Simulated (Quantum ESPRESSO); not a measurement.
# Near-edge structure at the O K edge of NaHO (R3m)

What does one-electron theory with a core hole give for the O K edge of NaHO (R3m)?

Method: X-ray absorption near-edge structure, plane-wave PAW LDA, one-electron final states by a Lanczos continued fraction, in Quantum ESPRESSO 7.5.

## (1) Set-up

Symmetry: R3m, No. 160, trigonal system. The conventional cell has a = 3.811 Å, b = 3.811 Å, c = 7.622 Å, α = 90.00°, β = 90.00°, γ = 120.00°. Na has 3 H at 2.26 Å and 6 O at 2.44 to 2.65 Å nearest. Nearest to O lie 1 H at 0.97 Å and 6 Na at 2.44 to 2.65 Å. H has 1 O at 0.97 Å and 3 Na at 2.26 Å nearest. Farther neighbours and most contacts between anions are not listed.

## (2) Ground state of the crystal

A plain self-consistent run shows whether there is a gap, which decides the set-up of the core-hole run.

File scf.in:

```
&control
   calculation='scf', prefix='x', pseudo_dir='../pp', outdir='tmp', tprnfor=.true.
/
&system
   ibrav=0, nat=3, ntyp=3, nbnd=12
   ecutwfc=62, ecutrho=360
   occupations='smearing', smearing='mv', degauss=0.015
/
&electrons
   conv_thr=3.0e-08, electron_maxstep=120
   mixing_beta=0.5
/
ATOMIC_SPECIES
Na 1.0 Na.lda-spnl-kjpaw.UPF
O3 1.0 O.lda-n-kjpaw.UPF
H 1.0 H.lda-n-kjpaw.UPF
CELL_PARAMETERS angstrom
  1.90565338 1.10022949 2.54051233
  -1.90565338 1.10022949 2.54051233
  0.00000000 -2.20045899 2.54051233
ATOMIC_POSITIONS crystal
Na   0.01403000 0.01403000 0.01403000
O3   0.48586900 0.48586900 0.48586900
H    0.61330600 0.61330600 0.61330600
K_POINTS automatic
9 9 9 0 0 0
```

File Na.lda-spnl-kjpaw.ld1.in:

```
&input
   title='Na', zed=11., rel=1, iswitch=3, dft='PZ',
   config='[Ne] 3s1 3p0'
/
&inputp
   file_pseudopw='Na.lda-spnl-kjpaw.UPF', author='',
   lpaw=.true.,
   pseudotype=3,
   lloc=-1,
   rcloc=1.0,
   which_augfun='PSQ',
   rmatch_augfun_nc=.true.,
   nlcc=.true.,
   new_core_ps=.true.,
   rcore=0.7,
   tm=.true.,
   lgipaw_reconstruction=.true., use_paw_as_gipaw=.true.
/
4
2S  1  0  2.00  0.00  1.00  1.25  0.0
3S  2  0  1.00  0.00  1.00  1.25  0.0
2P  2  1  6.00  0.00  0.90  1.30  0.0
3P  2  1  0.00 -1.80  0.90  1.30  0.0
```

File O.lda-n-kjpaw.ld1.in:

```
&input
   title='O', zed=8., rel=1, iswitch=3, dft='PZ',
   config='[He] 2s2 2p4'
/
&inputp
   file_pseudopw='O.lda-n-kjpaw.UPF', author='',
   lpaw=.true.,
   pseudotype=3,
   lloc=-1,
   rcloc=1.1,
   which_augfun='PSQ',
   rmatch_augfun_nc=.true.,
   nlcc=.true.,
   new_core_ps=.true.,
   rcore=0.7,
   tm=.true.,
   lgipaw_reconstruction=.true., use_paw_as_gipaw=.true.
/
4
2S  1  0  2.00  0.00  1.00  1.30  0.0
2S  1  0  0.00  1.00  1.00  1.30  0.0
2P  2  1  4.00  0.00  0.90  1.35  0.0
2P  2  1  0.00  0.05  0.90  1.35  0.0
```

File H.lda-n-kjpaw.ld1.in:

```
&input
   title='H', zed=1., rel=1, iswitch=3, dft='PZ',
   config='1s1 2p-2'
/
&inputp
   file_pseudopw='H.lda-n-kjpaw.UPF', author='',
   lpaw=.true.,
   pseudotype=3,
   lloc=1,
   which_augfun='PSQ',
   rmatch_augfun_nc=.true.,
   tm=.true.,
   lgipaw_reconstruction=.true., use_paw_as_gipaw=.true.
/
3
1S  1  0  1.00  0.00  0.80  1.00  0.0
1S  1  0  0.00  0.05  0.80  1.00  0.0
2P  2  1 -1.00  0.05  0.75  0.75  0.0
```

Started as:

```bash
> OMP_NUM_THREADS=1 mpirun --oversubscribe --bind-to none -np 4 pw.x -nk 4 -in scf.in > scf.out
```

What it wrote:

```text
     [... banner and references ...]
using ibrav=0 with symmetry is DISCOURAGED, use correct ibrav instead

     G-vector sticks info
     --------------------

     Using Slab Decomposition

     bravais-lattice index     =            0
     lattice parameter (alat)  =       6.3513  a.u.
     unit-cell volume          =     215.6733 (a.u.)^3
     number of atoms/cell      =            3
     number of atomic types    =            3
     number of electrons       =        16.00
     number of Kohn-Sham states=           12
     kinetic-energy cutoff     =      62.0000  Ry
     charge density cutoff     =     360.0000  Ry
     scf convergence threshold =      3.0E-08
     mixing beta               =       0.5000
     number of iterations used =            8  plain     mixing
     Exchange-correlation= SLA  PZ   NOGX NOGC
                           (   1   1   0   0   0   0   0)

     celldm(1)=   6.351342  celldm(2)=   0.000000  celldm(3)=   0.000000
     celldm(4)=   0.000000  celldm(5)=   0.000000  celldm(6)=   0.000000

     crystal axes: (cart. coord. in units of alat)
               a(1) = (   0.566992   0.327353   0.755883 )
               a(2) = (  -0.566992   0.327353   0.755883 )
               a(3) = (   0.000000  -0.654707   0.755883 )

     reciprocal axes: (cart. coord. in units 2 pi/alat)
               b(1) = (  0.881846  0.509134  0.440985 )
               b(2) = ( -0.881846  0.509134  0.440985 )
               b(3) = ( -0.000000 -1.018268  0.440985 )

     PseudoPot. #1 for Na:     Pseudo is Projector augmented-wave + core cor, Zval =  9.0

     ../pp/O.lda-n-kjpaw.UPF
     Pseudo is Projector augmented-wave + core cor, Zval =  6.0
     Shape of augmentation charge: PSQ
     Using radial grid of 1095 points,  4 beta functions with:
                l(1) =   0
                l(2) =   0
                l(3) =   1
                l(4) =   1
     Q(r) pseudized with 0 coefficients

     ../pp/H.lda-n-kjpaw.UPF
     Pseudo is Projector augmented-wave, Zval =  1.0
     Shape of augmentation charge: PSQ
     Using radial grid of  929 points,  2 beta functions with:
                l(1) =   0
                l(2) =   0
     Q(r) pseudized with 0 coefficients

     atomic species   valence    mass     pseudopotential
     Na                9.00     1.00000     Na( 1.00)
     O3                6.00     1.00000     O ( 1.00)
     H                 1.00     1.00000     H ( 1.00)

      6 Sym. Ops. (no inversion) found

   Cartesian axes

     site n.     atom                  positions (alat units)
         1        Na     tau(   1) = (   0.0000000  -0.0000000   0.0318151  )
         2        O3     tau(   2) = (   0.0000000  -0.0000000   1.1017806  )
         3        H      tau(   3) = (   0.0000000  -0.0000000   1.3907631  )

     number of k points=    85  Marzari-Vanderbilt smearing, width (Ry)=  0.0150
                       cart. coord. in units 2pi/alat
        k(    1) = (   0.0000000   0.0000000   0.0000000), wk =   0.0027435
        k(    2) = (  -0.0000000  -0.1131409   0.0489984), wk =   0.0164609
        k(    3) = (  -0.0000000  -0.2262818   0.0979967), wk =   0.0164609
        k(    4) = (  -0.0000000  -0.3394227   0.1469951), wk =   0.0164609
        k(    5) = (  -0.0000000  -0.4525635   0.1959934), wk =   0.0164609
[...]
k(   83) = (   0.6858802   0.3959931  -0.2449918), wk =   0.0164609
        k(   84) = (  -0.0000000  -0.0000000   0.5879803), wk =   0.0054870
        k(   85) = (   0.0000000   0.9051271   0.1959934), wk =   0.0164609

     Dense  grid:    24863 G-vectors     FFT dimensions: (  40,  40,  40)

     Smooth grid:    14227 G-vectors     FFT dimensions: (  32,  32,  32)

     Initial potential from superposition of free atoms

     starting charge      15.9945, renormalised to      16.0000
     Starting wfcs are   10 randomized atomic wfcs +    2 random wfcs
[...]
7.2474  10.1895  14.7645  15.7732

          k =-0.0980-0.0566 0.0980 (  1746 PWs)   bands (ev):

[...]
k =-0.0980 0.5091-0.1470 (  1778 PWs)   bands (ev):

[...]
k =-0.0980 0.3960-0.0980 (  1780 PWs)   bands (ev):

[...]
k =-0.0980 0.2829-0.0490 (  1770 PWs)   bands (ev):

[...]
k =-0.0980 0.1697 0.0000 (  1759 PWs)   bands (ev):

[...]
k =-0.1960 0.5657-0.0980 (  1785 PWs)   bands (ev):

[...]
k =-0.1960 0.4526-0.0490 (  1784 PWs)   bands (ev):

[...]
k =-0.1960 0.3394 0.0000 (  1775 PWs)   bands (ev):

[...]
k =-0.2939 0.6223-0.0490 (  1784 PWs)   bands (ev):

[...]
k =-0.2939 0.5091 0.0000 (  1789 PWs)   bands (ev):

[...]
k =-0.3919 0.6788 0.0000 (  1781 PWs)   bands (ev):

[...]
k = 0.0000 0.5657-0.0980 (  1774 PWs)   bands (ev):

[...]
k = 0.0000 0.4526-0.0490 (  1777 PWs)   bands (ev):

[...]
k = 0.0000 0.3394 0.0000 (  1770 PWs)   bands (ev):

[...]
k = 0.0000 0.2263 0.0490 (  1761 PWs)   bands (ev):

[...]
k =-0.0980 0.6223-0.0490 (  1774 PWs)   bands (ev):

[...]
k =-0.0980 0.5091 0.0000 (  1790 PWs)   bands (ev):

[...]
k = 0.4899 0.2829-0.3430 (  1777 PWs)   bands (ev):

[...]
k = 0.4899 0.1697-0.2940 (  1786 PWs)   bands (ev):

[...]
k = 0.4899 0.0566-0.2450 (  1785 PWs)   bands (ev):

[...]
k = 0.0000 0.6788 0.0000 (  1778 PWs)   bands (ev):

[...]
k = 0.0000 0.5657 0.0490 (  1785 PWs)   bands (ev):

[...]
k = 0.0000 0.4526 0.0980 (  1785 PWs)   bands (ev):

[...]
k = 0.5879 0.2263-0.2450 (  1780 PWs)   bands (ev):

[...]
k = 0.4899 0.2829-0.1960 (  1777 PWs)   bands (ev):

[...]
k =-0.0000 0.0000 0.4410 (  1764 PWs)   bands (ev):

[...]
k =-0.0000-0.1131 0.4900 (  1780 PWs)   bands (ev):

[...]
k = 0.0000 0.7920 0.0980 (  1794 PWs)   bands (ev):

[...]
k = 0.0000 0.6788 0.1470 (  1775 PWs)   bands (ev):

[...]
k =-0.0980-0.0566 0.5390 (  1783 PWs)   bands (ev):

[...]
k =-0.0980 0.8486 0.1470 (  1789 PWs)   bands (ev):

[...]
k =-0.0980 0.7354 0.1960 (  1776 PWs)   bands (ev):

[...]
k = 0.6859 0.3960-0.2450 (  1784 PWs)   bands (ev):

   -47.3470 -19.9151 -19.8667 -19.8616 -15.2220  -3.6466   0.4052   0.5713
     8.8545  10.8284  12.2980  14.3893

          k =-0.0000-0.0000 0.5880 (  1812 PWs)   bands (ev):

   -47.3470 -19.9330 -19.8564 -19.8564 -15.1952  -3.8370   0.6583   0.6583
     8.1242  10.7190  14.1445  14.1445

          k = 0.0000 0.9051 0.1960 (  1788 PWs)   bands (ev):

   -47.3467 -19.9301 -19.8606 -19.8572 -15.1916  -3.8131   0.5555   0.6388
     8.3712  10.8061  13.4298  14.1998

     the Fermi energy is     3.4372 ev

!    total energy              =    -149.76934113 Ry
     total all-electron energy =      -474.309890 Ry
     estimated scf accuracy    <          7.9E-10 Ry
     smearing contrib. (-TS)   =      -0.00000000 Ry
     internal energy E=F+TS    =    -149.76934113 Ry

     The total energy is F=E-TS. E is the sum of the following terms:
     one-electron contribution =     -83.25023568 Ry
     hartree contribution      =      48.65469369 Ry
     xc contribution           =     -22.42317881 Ry
     ewald contribution        =     -70.00473758 Ry
     one-center paw contrib.   =     -22.74588275 Ry

     convergence has been achieved in  12 iterations

     Forces acting on atoms (cartesian axes, Ry/au):

     atom    1 type  1   force =    -0.00000000    0.00000000    0.00427505
     atom    2 type  2   force =     0.00000000    0.00000000   -0.01831372
     atom    3 type  3   force =    -0.00000000   -0.00000000    0.01403867

     Total force =     0.023468     Total SCF correction =     0.000023

     XML data file, charge density, pseudopotentials, collected wavefunctions

=------------------------------------------------------------------------------=
   JOB DONE.
=------------------------------------------------------------------------------=
```

Wall time 6.4 s (4 MPI ranks of Intel Xeon Platinum 8488C (Sapphire Rapids), shared host); peak memory 0.07 GiB.

Absorbing atoms carry a label of their own (element plus a letter or digit), as the spectrum program needs them as separate species.

The mesh shows a gap of 3.06 eV, so the hole is first treated in a charged cell, without the excited electron.

## (3) Spectrum without a core hole, O atom 2

This cheap baseline ignores the attraction of the hole: it shows the absorber's empty states as they are in the ground state.

The absorber has 1 H at 0.97 Å, 3 Na at 2.44 Å and 3 Na at 2.65 Å (7-fold, site symmetry 3m).

File xspectra.in:

```
&input_xspectra
   calculation='xanes_dipole', edge='K'
   prefix='x', outdir='tmp', xiabs=2, xe0=2.7078
   xonly_plot=.false., x_save_file='xanes.sav'
   xniter=3000, xcheck_conv=20, xerror=0.005
   xcoordcrys=.false., xepsilon(1)=1, xepsilon(2)=0, xepsilon(3)=0
/
&plot
   xnepoint=413, xemin=-10, xemax=45, terminator=.true., cut_occ_states=.true.
   xgamma=0.4
/
&pseudos
   filecore='../O.wfc'
/
&cut_occ
   cut_desmooth=0.1, cut_stepl=0.05, cut_stepu=0.05, cut_ierror=1e-5
/
7 7 7 0 0 0
```

Started as:

```bash
> OMP_NUM_THREADS=1 mpirun --oversubscribe --bind-to none -np 4 xspectra.x -nk 4 -in xspectra.in > xspectra.out
```

What it wrote:

```text
     [... banner and references ...]
Reading input_file

     calculation: xanes_dipole

     xepsilon  [cartesian coordinates]:   1.000000   0.000000   0.000000

     xonly_plot: FALSE
        => complete calculation: Lanczos + spectrum plot

     filecore (core-wavefunction file): ../O.wfc

     main plot parameters:
        cut_occ_states: TRUE
        gamma_mode:  constant
        -> using xgamma [eV]:  0.40
        xemin [eV]: -10.00
        xemax [eV]:  45.00
        xnepoint:  413
        xe0 [eV]:   2.707800 (energy zero read in input file)

[...]
Results of STEP 1 successfully written in x_save_file
     x_save_file name:
     ->  xanes.sav
     x_save_file version:  2

     ... End STEP 1 ...

     ... Begin STEP 2 ...

     The spectrum is calculated using the following parameters:
        xe0 [eV]:    2.7078
        the occupied states are elimintate from the spectrum
        xemin [eV]: -10.00
        xemax [eV]:  45.00
        xnepoint:  413
        constant broadening parameter [eV]:    0.400
        Core level energy [eV]:  -543.1
         (from electron binding energy of neutral atoms in X-ray data booklet)

     Cross-section successfully written in xanes.dat

     ... End STEP 2 ...

                                END JOB XSpectra
```

Run time: 29 s. Hardware: 4 MPI ranks; peak memory 0.08 GiB.

The O K spectrum, O atom 2, no core hole (energy from the lowest empty level; intensity scaled to a mean of 1 over the first 20 eV; the points at xe0, where the cut of filled states can leave a spike, are interpolated; polarised curves are means over the symmetry-equivalent atoms):

| E (eV) | isotropic | ε ⊥ c | ε ∥ c |
| --- | --- | --- | --- |
| -2.0 | 0.03 | 0.03 | 0.04 |
| -1.5 | 0.04 | 0.04 | 0.05 |
| -1.0 | 0.05 | 0.04 | 0.06 |
| -0.5 | 0.06 | 0.06 | 0.08 |
| 0.0 | 0.09 | 0.08 | 0.11 |
| 0.5 | 0.14 | 0.13 | 0.17 |
| 1.0 | 0.21 | 0.20 | 0.25 |
| 1.5 | 0.32 | 0.30 | 0.36 |
| 2.0 | 0.50 | 0.46 | 0.59 |
| 2.5 | 0.62 | 0.55 | 0.78 |
| 3.0 | 0.90 | 0.77 | 1.15 |
| 3.5 | 1.12 | 0.87 | 1.62 |
| 4.0 | 1.37 | 1.08 | 1.94 |
| 4.5 | 1.59 | 1.22 | 2.35 |
| 5.0 | 1.38 | 1.11 | 1.93 |
| 5.5 | 1.19 | 1.11 | 1.35 |
| 6.0 | 2.02 | 1.98 | 2.10 |
| 6.5 | 2.03 | 1.65 | 2.78 |
| 7.0 | 1.64 | 1.36 | 2.20 |
| 7.5 | 1.18 | 0.97 | 1.62 |
| 8.0 | 0.95 | 0.78 | 1.28 |
| 8.5 | 0.83 | 0.69 | 1.12 |
| 9.0 | 0.71 | 0.66 | 0.81 |
| 9.5 | 0.86 | 0.88 | 0.82 |
| 10.0 | 1.24 | 1.41 | 0.90 |
| 10.5 | 1.45 | 1.72 | 0.93 |
| 11.0 | 0.92 | 0.93 | 0.91 |
| 11.5 | 0.70 | 0.53 | 1.05 |
| 12.0 | 0.80 | 0.54 | 1.31 |
| 12.5 | 1.01 | 0.72 | 1.61 |
| 13.0 | 0.89 | 0.69 | 1.28 |
| 13.5 | 0.69 | 0.62 | 0.84 |
| 14.0 | 0.70 | 0.69 | 0.72 |
| 14.5 | 0.73 | 0.72 | 0.77 |
| 15.0 | 0.71 | 0.67 | 0.78 |
| 15.5 | 0.77 | 0.65 | 1.00 |
| 16.0 | 0.86 | 0.72 | 1.13 |
| 16.5 | 1.01 | 0.92 | 1.19 |
| 17.0 | 1.17 | 1.13 | 1.24 |
| 17.5 | 1.22 | 1.25 | 1.16 |
| 18.0 | 1.41 | 1.62 | 1.00 |
| 18.5 | 1.47 | 1.62 | 1.18 |
| 19.0 | 1.25 | 1.25 | 1.26 |
| 19.5 | 1.01 | 1.00 | 1.02 |
| 20.0 | 0.72 | 0.66 | 0.83 |
| 20.5 | 0.56 | 0.53 | 0.62 |
| 21.0 | 0.54 | 0.55 | 0.53 |
| 21.5 | 0.61 | 0.58 | 0.67 |
| 22.0 | 0.66 | 0.55 | 0.89 |
| 22.5 | 0.59 | 0.44 | 0.88 |
| 23.0 | 0.57 | 0.43 | 0.85 |
| 23.5 | 0.60 | 0.48 | 0.84 |
| 24.0 | 0.59 | 0.43 | 0.90 |
| 24.5 | 0.67 | 0.47 | 1.07 |
| 25.0 | 0.71 | 0.53 | 1.05 |
| 25.5 | 0.57 | 0.44 | 0.83 |
| 26.0 | 0.57 | 0.45 | 0.81 |
| 26.5 | 0.68 | 0.57 | 0.91 |
| 27.0 | 0.53 | 0.45 | 0.69 |
| 27.5 | 0.42 | 0.37 | 0.53 |
| 28.0 | 0.42 | 0.40 | 0.46 |
| 28.5 | 0.47 | 0.42 | 0.57 |
| 29.0 | 0.71 | 0.64 | 0.86 |
| 29.5 | 0.64 | 0.59 | 0.75 |
| 30.0 | 0.54 | 0.52 | 0.58 |
| 30.5 | 0.45 | 0.45 | 0.46 |
| 31.0 | 0.44 | 0.43 | 0.45 |
| 31.5 | 0.55 | 0.57 | 0.52 |
| 32.0 | 0.58 | 0.63 | 0.49 |

Main maxima below 24 eV (height): 4.6 eV (1.64), 6.2 eV (2.12), 10.4 eV (1.48), 12.6 eV (1.06), 14.4 eV (0.75) and 18.5 eV (1.47). A K edge sees empty p states on the absorber.

## (4) Another broadening

The final state's lifetime shortens with energy, so measured features broaden above the edge; the saved Lanczos coefficients are redrawn with a width that grows.

File xspectra_plot.in:

```
&input_xspectra
   calculation='xanes_dipole', edge='K'
   prefix='x', outdir='tmp', xiabs=2, xe0=2.7078
   xonly_plot=.true., x_save_file='xanes.sav'
   xniter=3000, xcheck_conv=20, xerror=0.005
   xcoordcrys=.false., xepsilon(1)=1, xepsilon(2)=0, xepsilon(3)=0
/
&plot
   xnepoint=413, xemin=-10, xemax=45, terminator=.true., cut_occ_states=.true.
   gamma_mode='variable', gamma_energy(1)=4, gamma_energy(2)=25, gamma_value(1)=0.3, gamma_value(2)=2.5
/
&pseudos
   filecore='../O.wfc'
/
&cut_occ
   cut_desmooth=0.1, cut_stepl=0.05, cut_stepu=0.05, cut_ierror=1e-5
/
7 7 7 0 0 0
```

Started as:

```bash
> OMP_NUM_THREADS=1 xspectra.x -in xspectra_plot.in > xspectra_plot.out
```

What it wrote:

```text
     [... banner and references ...]
Reading input_file
     -------------------------------------------------------------------------

     calculation: xanes_dipole

     xonly_plot: TRUE
        => only the spectrum plot

     main plot parameters:
        cut_occ_states: TRUE
        gamma_mode:  variable
        -> first, constant up to point ( 4.00, 0.30) [eV]
        -> then, linear up to point (25.00, 2.50) [eV]
        -> finally, constant up to xemax
        xemin [eV]: -10.00
        xemax [eV]:  45.00
        xnepoint:  413
[...]
xemin [eV]: -10.00
        xemax [eV]:  45.00
        xnepoint:  413
        energy-dependent broadening parameter:
         -> first, constant up to point ( 4.00, 0.30) [eV]
         -> then, linear up to point (25.00, 2.50) [eV]
         -> finally, constant up to xemax
        Core level energy [eV]:  -543.1
         (from electron binding energy of neutral atoms in X-ray data booklet)

     Cross-section successfully written in xanes.dat

     -------------------------------------------------------------------------
                                END JOB XSpectra
     -------------------------------------------------------------------------
[key lines of the parts left out:]
Fermi level [eV]:   1.1780
```

Wall time 7.8 s (1 MPI rank); peak memory 0.05 GiB.

With a Lorentzian half width 0.3 eV up to 4 eV, rising linearly to 2.5 eV at 25 eV (counted from xe0, 1.5 eV below the zero used here), the maxima are 4.6 eV (1.61), 6.2 eV (1.87), 10.2 eV (1.11) and 17.8 eV (1.05).

## (5) Reference energy of the supercell

The photon energy needs a difference of total energies, so the cell and mesh of the coming hole run are first run without a hole.

File scf.in:

```
&control
   calculation='scf', prefix='x', pseudo_dir='../pp', outdir='tmp', tprnfor=.true.
/
&system
   ibrav=0, nat=18, ntyp=3, nbnd=52
   ecutwfc=62, ecutrho=360
   occupations='fixed'
/
&electrons
   conv_thr=1.8e-07, electron_maxstep=120
   mixing_beta=0.5
/
ATOMIC_SPECIES
Na 1.0 Na.lda-spnl-kjpaw.UPF
O 1.0 O.lda-n-kjpaw.UPF
H 1.0 H.lda-n-kjpaw.UPF
CELL_PARAMETERS angstrom
  -1.90565338 1.10022949 -5.08102467
  0.00000000 6.60137697 0.00000000
  5.71696015 3.30068848 0.00000000
ATOMIC_POSITIONS crystal
Na   0.97895500 0.00701500 0.99298500
Na   0.47895500 0.17368167 0.15965167
Na   0.97895500 0.34034833 0.32631833
Na   0.47895500 0.50701500 0.49298500
Na   0.97895500 0.67368167 0.65965167
Na   0.47895500 0.84034833 0.82631833
O    0.27119650 0.24293450 0.75706550
O    0.77119650 0.40960117 0.92373217
O    0.27119650 0.57626783 0.09039883
O    0.77119650 0.74293450 0.25706550
O    0.27119650 0.90960117 0.42373217
O    0.77119650 0.07626783 0.59039883
H    0.08004100 0.30665300 0.69334700
H    0.58004100 0.47331967 0.86001367
H    0.08004100 0.63998633 0.02668033
H    0.58004100 0.80665300 0.19334700
H    0.08004100 0.97331967 0.36001367
H    0.58004100 0.13998633 0.52668033
K_POINTS automatic
4 4 4 0 0 0
```

Started as:

```bash
> OMP_NUM_THREADS=1 mpirun --oversubscribe --bind-to none -np 4 pw.x -nk 4 -in scf.in > scf.out
```

What it wrote:

```text
     [... banner and references ...]
[banner, memory and clock lines left out]
Found identity + (  0.5000  0.1667  0.1667) symmetry
     This is a supercell, fractional translations are disabled
     using ibrav=0 with symmetry is DISCOURAGED, use correct ibrav instead

     G-vector sticks info

     bravais-lattice index     =            0
     lattice parameter (alat)  =      10.4635  a.u.
     unit-cell volume          =    1294.0397 (a.u.)^3
     number of atoms/cell      =           18
[...]
Forces acting on atoms (cartesian axes, Ry/au):

     atom    1 type  1   force =     0.00000208   -0.00000120    0.00427910
     atom    2 type  1   force =     0.00002173    0.00001904    0.00427983
     atom    3 type  1   force =     0.00000888    0.00002203    0.00429069
[...]
atom   17 type  3   force =     0.00000030   -0.00000172    0.01409792
     atom   18 type  3   force =    -0.00000362   -0.00000104    0.01406878

     Total force =     0.057638     Total SCF correction =     0.000509

     XML data file, charge density, pseudopotentials, collected wavefunctions
[key lines of the parts left out:]
!    total energy              =    -898.61606024 Ry
convergence has been achieved in  21 iterations
```

It took 1.7 min on 4 MPI ranks; peak memory 0.25 GiB.

Reference energy: -38719.889 eV with the cores included.

(Part 1 of 4 ends here.)

[Banner, clock and machine lines of the logs are left out without a mark of their own.]

[Logs are printed without paths, hosts, clocks, repeated set-up lines and the standing remarks that a program may print on its own settings, such as how far it seeks lower states.]

[Hosts, paths, dates, database ids (printed as entryN), source tags and the programs' standing remarks are cut or masked in the printed files.]

[Lists of maxima count a maximum above −3 eV only where it reaches 4 % of the highest in the window and stands out from its surroundings by 2 % of it (1.5 % where it reaches 55 %); shoulders and weaker maxima are passed over, and of the rest the first, up to two pre-edge ones and the few strongest are named.]
